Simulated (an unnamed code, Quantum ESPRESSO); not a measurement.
**BN (F-43m): zone-centre phonons**

Wanted: the vibrations of BN (F-43m) at Γ, by two programs.

Calculated with Quantum ESPRESSO 7.5; DFT LDA, scalar-relativistic, plane waves, GBRV ultrasoft pseudopotentials.

## (1) Set-up

The structure is cubic, space group F-43m (No. 216). The conventional cell has a = 3.626 Å, b = 3.626 Å, c = 3.626 Å, α = 90.00°, β = 90.00°, γ = 90.00°. B has 4 N at 1.57 Å nearest. Nearest to N lie 4 B at 1.57 Å. Farther neighbours and most contacts between anions are not listed.

## (2) A probe with smearing

Before anything dear is run, a loose run with smearing shows whether this is a metal and how far the cell is from rest.

probe.in reads:

```
&CONTROL
  calculation = 'scf'
  prefix      = 'x'
  outdir      = './tmp'
  pseudo_dir  = './pseudo'
  tprnfor     = .true.
  tstress     = .true.
  verbosity   = 'high'
/
&SYSTEM
  ibrav       = 2
  celldm(1)   = 6.85215071
  nat         = 2
  ntyp        = 2
  ecutwfc     = 45.0
  ecutrho     = 270.0
  occupations = 'smearing'
  smearing    = 'gaussian'
  degauss     = 0.01
/
&ELECTRONS
  conv_thr         = 1.0d-07
  mixing_beta      = 0.7
  electron_maxstep = 100
/
ATOMIC_SPECIES
 B      10.8100  B.upf
 N      14.0070  N.upf
ATOMIC_POSITIONS crystal
 B      0.000000000   0.000000000   0.000000000
 N      0.750000000   0.750000000   0.750000000
K_POINTS automatic
 8 8 8 0 0 0
```

The run is started by

```
OMP_NUM_THREADS=1 mpirun -n 2 pw.x -nk 2 -in probe.in > probe.out
```

The log of the run:

```text
[banners, grids, parts of the stress and lines that vanish by symmetry left out]
Program PWSCF v.7.5
     bravais-lattice index     =            2
     lattice parameter (alat)  =       6.8522  a.u.
[...]
kinetic-energy cutoff     =      45.0000  Ry
     charge density cutoff     =     270.0000  Ry
     scf convergence threshold =      1.0E-07
[...]
Exchange-correlation= SLA  PZ   NOGX NOGC
                           (   1   1   0   0   0   0   0)
[...]
24 Sym. Ops. (no inversion) found
[...]
(     0          1          0      )
                  (     0          0          1      )
[...]
(  0.0000000  1.0000000  0.0000000 )
                  (  0.0000000  0.0000000  1.0000000 )
[...]
(     1          0         -1      )
                  (     0          0         -1      )
[...]
(  0.0000000  1.0000000  0.0000000 )
[...]
(    -1          0          1      )
                  (    -1          0          0      )
[...]
(  0.0000000  0.0000000  1.0000000 )
                  (  0.0000000 -1.0000000  0.0000000 )
[...]
number of k points=    29  Gaussian smearing, width (Ry)=  0.0100
[...]
End of self-consistent calculation
[...]
the Fermi energy is    12.1023 ev
!    total energy              =     -26.74231938 Ry
[...]
convergence has been achieved in   6 iterations
[...]
atom    1 type  1   force =     0.00000000   -0.00000000    0.00000000
     atom    2 type  2   force =     0.00000000    0.00000000    0.00000000
[...]
Total force =     0.000000     Total SCF correction =     0.000000
[...]
total   stress  (Ry/bohr**3)                   (kbar)     P=     -129.37
[...]
XML data file, charge density, pseudopotentials, collected wavefunctions

   JOB DONE.
```

The job ended after 2.1 s (2 MPI ranks of Arm Neoverse N1, shared host).

This step gave:

| Quantity | Value |
| --- | --- |
| volume per atom | 5.959 Å³ |
| pressure | -12.94 GPa |
| gap on the k-mesh | 4.335 eV |

A gap of 4.3 eV opens on this mesh, so the crystal is taken as an insulator; the start stands at -13 GPa.

## (3) Relaxation

The harmonic expansion starts where the forces on the atoms vanish, and stress shifts the frequencies, so cell and atoms are relaxed with tight thresholds.

relax.in reads:

```
&CONTROL
  calculation   = 'vc-relax'
  prefix        = 'x'
  outdir        = './tmp'
  pseudo_dir    = './pseudo'
  tprnfor       = .true.
  tstress       = .true.
  forc_conv_thr = 2.0d-05
  etot_conv_thr = 1.0d-07
  nstep         = 40
/
&SYSTEM
  ibrav       = 2
  celldm(1)   = 6.85215071
  nat         = 2
  ntyp        = 2
  ecutwfc     = 45.0
  ecutrho     = 270.0
  occupations = 'fixed'
  nbnd        = 6
/
&ELECTRONS
  conv_thr         = 1.0d-11
  mixing_beta      = 0.7
  electron_maxstep = 100
/
&IONS
/
&CELL
  press_conv_thr = 0.2
/
ATOMIC_SPECIES
 B      10.8100  B.upf
 N      14.0070  N.upf
ATOMIC_POSITIONS crystal
 B      0.000000000   0.000000000   0.000000000
 N      0.750000000   0.750000000   0.750000000
K_POINTS automatic
 10 10 10 0 0 0
```

The run is started by

```
OMP_NUM_THREADS=1 mpirun -n 2 pw.x -nk 2 -in relax.in > relax.out
```

The log of the run:

```text
[banners, grids, parts of the stress and lines that vanish by symmetry left out]
[banner, memory and clock lines left out]
Program PWSCF v.7.5

[...]
kinetic-energy cutoff     =      45.0000  Ry
     charge density cutoff     =     270.0000  Ry
     scf convergence threshold =      1.0E-11
[...]
energy convergence thresh.=      1.0E-07
     force convergence thresh. =      2.0E-05
     press convergence thresh. =      2.0E-01
     Exchange-correlation= SLA  PZ   NOGX NOGC
                           (   1   1   0   0   0   0   0)
[...]
24 Sym. Ops. (no inversion) found
[...]
number of k points=    47
[...]
End of self-consistent calculation
[...]
highest occupied, lowest unoccupied level (ev):    10.7763   15.1115
!    total energy              =     -26.74233657 Ry
[...]
convergence has been achieved in  13 iterations
[...]
atom    1 type  1   force =     0.00000000   -0.00000000    0.00000000
     atom    2 type  2   force =     0.00000000   -0.00000000    0.00000000
     Total force =     0.000000     Total SCF correction =     0.000000
[...]
total   stress  (Ry/bohr**3)                   (kbar)     P=     -129.47
[...]
number of bfgs steps    =   0
[...]
CELL_PARAMETERS (alat=  6.85215071)
[...]
ATOMIC_POSITIONS (crystal)
B                0.0000000000        0.0000000000       -0.0000000000
N                0.7500000000        0.7500000000        0.7500000000
[...]
New effective cutoffs (rho, wfc):  281.31   47.01
[...]
End of self-consistent calculation
[...]
highest occupied, lowest unoccupied level (ev):    11.8665   16.2794
!    total energy              =     -26.74244626 Ry
[...]
convergence has been achieved in   8 iterations
[...]
atom    1 type  1   force =     0.00000000   -0.00000000   -0.00000000
     atom    2 type  2   force =     0.00000000   -0.00000000   -0.00000000
     Total force =     0.000000     Total SCF correction =     0.000000
[...]
total   stress  (Ry/bohr**3)                   (kbar)     P=      136.20
[...]
number of bfgs steps    =   1
[...]
CELL_PARAMETERS (alat=  6.85215071)
[...]
ATOMIC_POSITIONS (crystal)
B               -0.0000000000       -0.0000000000       -0.0000000000
N                0.7500000000        0.7500000000        0.7500000000
[...]
New effective cutoffs (rho, wfc):  275.06   45.97
[...]
ATOMIC_POSITIONS (crystal)
[...]
New effective cutoffs (rho, wfc):  275.32   46.01
[...]
End of self-consistent calculation
[...]
highest occupied, lowest unoccupied level (ev):    11.3320   15.7079
!    total energy              =     -26.74356215 Ry
[...]
convergence has been achieved in   8 iterations
[...]
atom    1 type  1   force =     0.00000000    0.00000000   -0.00000000
     atom    2 type  2   force =     0.00000000    0.00000000   -0.00000000
     Total force =     0.000000     Total SCF correction =     0.000000
[...]
total   stress  (Ry/bohr**3)                   (kbar)     P=       -0.24
[...]
number of bfgs steps    =   3
[...]
small trust_radius: resetting bfgs history
[...]
CELL_PARAMETERS (alat=  6.85215071)
[...]
ATOMIC_POSITIONS (crystal)
[...]
New effective cutoffs (rho, wfc):  275.35   46.02
[...]
End of self-consistent calculation
[...]
highest occupied, lowest unoccupied level (ev):    11.3341   15.7101
!    total energy              =     -26.74356215 Ry
[...]
convergence has been achieved in   6 iterations
[...]
atom    1 type  1   force =     0.00000000    0.00000000    0.00000000
     atom    2 type  2   force =     0.00000000    0.00000000    0.00000000
     Total force =     0.000000     Total SCF correction =     0.000000
[...]
total   stress  (Ry/bohr**3)                   (kbar)     P=        0.25
[...]
number of bfgs steps    =   4
[...]
resetting bfgs history
     Message from routine bfgs:
[...]
CELL_PARAMETERS (alat=  6.85215071)
[...]
ATOMIC_POSITIONS (crystal)
[...]
New effective cutoffs (rho, wfc):  275.35   46.02
[...]
End of self-consistent calculation
[...]
highest occupied, lowest unoccupied level (ev):    11.3341   15.7101
!    total energy              =     -26.74356215 Ry
[...]
convergence has been achieved in   1 iterations
[...]
atom    1 type  1   force =    -0.00000000    0.00000000   -0.00000000
     atom    2 type  2   force =    -0.00000000    0.00000000   -0.00000000
     Total force =     0.000000     Total SCF correction =     0.000000
[...]
total   stress  (Ry/bohr**3)                   (kbar)     P=        0.25
[...]
Message from routine bfgs:
[...]
bfgs failed after   6 scf cycles and   4 bfgs steps, convergence not achieved
[...]
End of BFGS Geometry Optimization
     Final enthalpy           =     -26.7435621521 Ry
     File ./tmp/x.bfgs deleted, as requested
[...]
CELL_PARAMETERS (alat=  6.85215071)
[...]
ATOMIC_POSITIONS (crystal)
B                0.0000000000       -0.0000000000        0.0000000000
N                0.7500000000        0.7500000000        0.7500000000
[...]
XML data file, charge density, pseudopotentials, collected wavefunctions
```

Wall time 11 s (2 MPI ranks).

The run stopped without converging: the BFGS search stopped short of its thresholds.

Forces and stress had fallen to the noise beside the minimum, so the last cell was taken on.

Over 6 steps the volume went from 5.959 to 5.757 Å³ an atom and the energy fell by 8.34 meV an atom.

## (4) Ground state

The response is built on this ground state, so it is converged far tighter than an energy would need. With a gap, occupations are fixed, which also allows the response to an electric field.

scf.in reads:

```
&CONTROL
  calculation = 'scf'
  prefix      = 'x'
  outdir      = './tmp'
  pseudo_dir  = './pseudo'
  tprnfor     = .true.
  tstress     = .true.
/
&SYSTEM
  ibrav       = 2
  celldm(1)   = 6.77353179
  nat         = 2
  ntyp        = 2
  ecutwfc     = 45.0
  ecutrho     = 270.0
  occupations = 'fixed'
  nbnd        = 6
/
&ELECTRONS
  conv_thr         = 1.0d-12
  mixing_beta      = 0.7
  electron_maxstep = 100
/
ATOMIC_SPECIES
 B      10.8100  B.upf
 N      14.0070  N.upf
ATOMIC_POSITIONS crystal
 B      0.000000000   0.000000000   0.000000000
 N      0.750000000   0.750000000   0.750000000
K_POINTS automatic
 12 12 12 0 0 0
```

The run is started by

```
OMP_NUM_THREADS=1 mpirun -n 2 pw.x -nk 2 -in scf.in > scf.out
```

The log of the run:

```text
[banners, grids, parts of the stress and lines that vanish by symmetry left out]
[banner, memory and clock lines left out]
Program PWSCF v.7.5

[...]
kinetic-energy cutoff     =      45.0000  Ry
     charge density cutoff     =     270.0000  Ry
     scf convergence threshold =      1.0E-12
[...]
Exchange-correlation= SLA  PZ   NOGX NOGC
                           (   1   1   0   0   0   0   0)
[...]
24 Sym. Ops. (no inversion) found
[...]
number of k points=    72
[...]
c_bands:  1 eigenvalues not converged
[...]
End of self-consistent calculation
[...]
highest occupied, lowest unoccupied level (ev):    11.3341   15.7102
!    total energy              =     -26.74353700 Ry
[...]
convergence has been achieved in  13 iterations
[...]
atom    1 type  1   force =     0.00000000    0.00000000    0.00000000
     atom    2 type  2   force =     0.00000000    0.00000000    0.00000000
     Total force =     0.000000     Total SCF correction =     0.000000
[...]
total   stress  (Ry/bohr**3)                   (kbar)     P=        0.79
[...]
XML data file, charge density, pseudopotentials, collected wavefunctions
```

Run time: 5.1 s. Hardware: 2 MPI ranks; 10 s of CPU time.

Numbers from this step:

| Quantity | Value |
| --- | --- |
| volume per atom | 5.757 Å³ |
| pressure | 0.079 GPa |
| gap on the k-mesh | 4.376 eV |

The cell stands at 0.079 GPa, close enough for phonons.

(Continued in part 2 of 3.)

[Host names and launcher messages were left out of these logs when they were recorded.]

[Logs are printed without paths, hosts, clocks, repeated set-up lines and the standing remarks that a program may print on its own settings, such as how far it seeks lower states.]

[Hosts, paths, dates, database ids (printed as entryN), source tags and the programs' standing remarks are cut or masked in the printed files.]
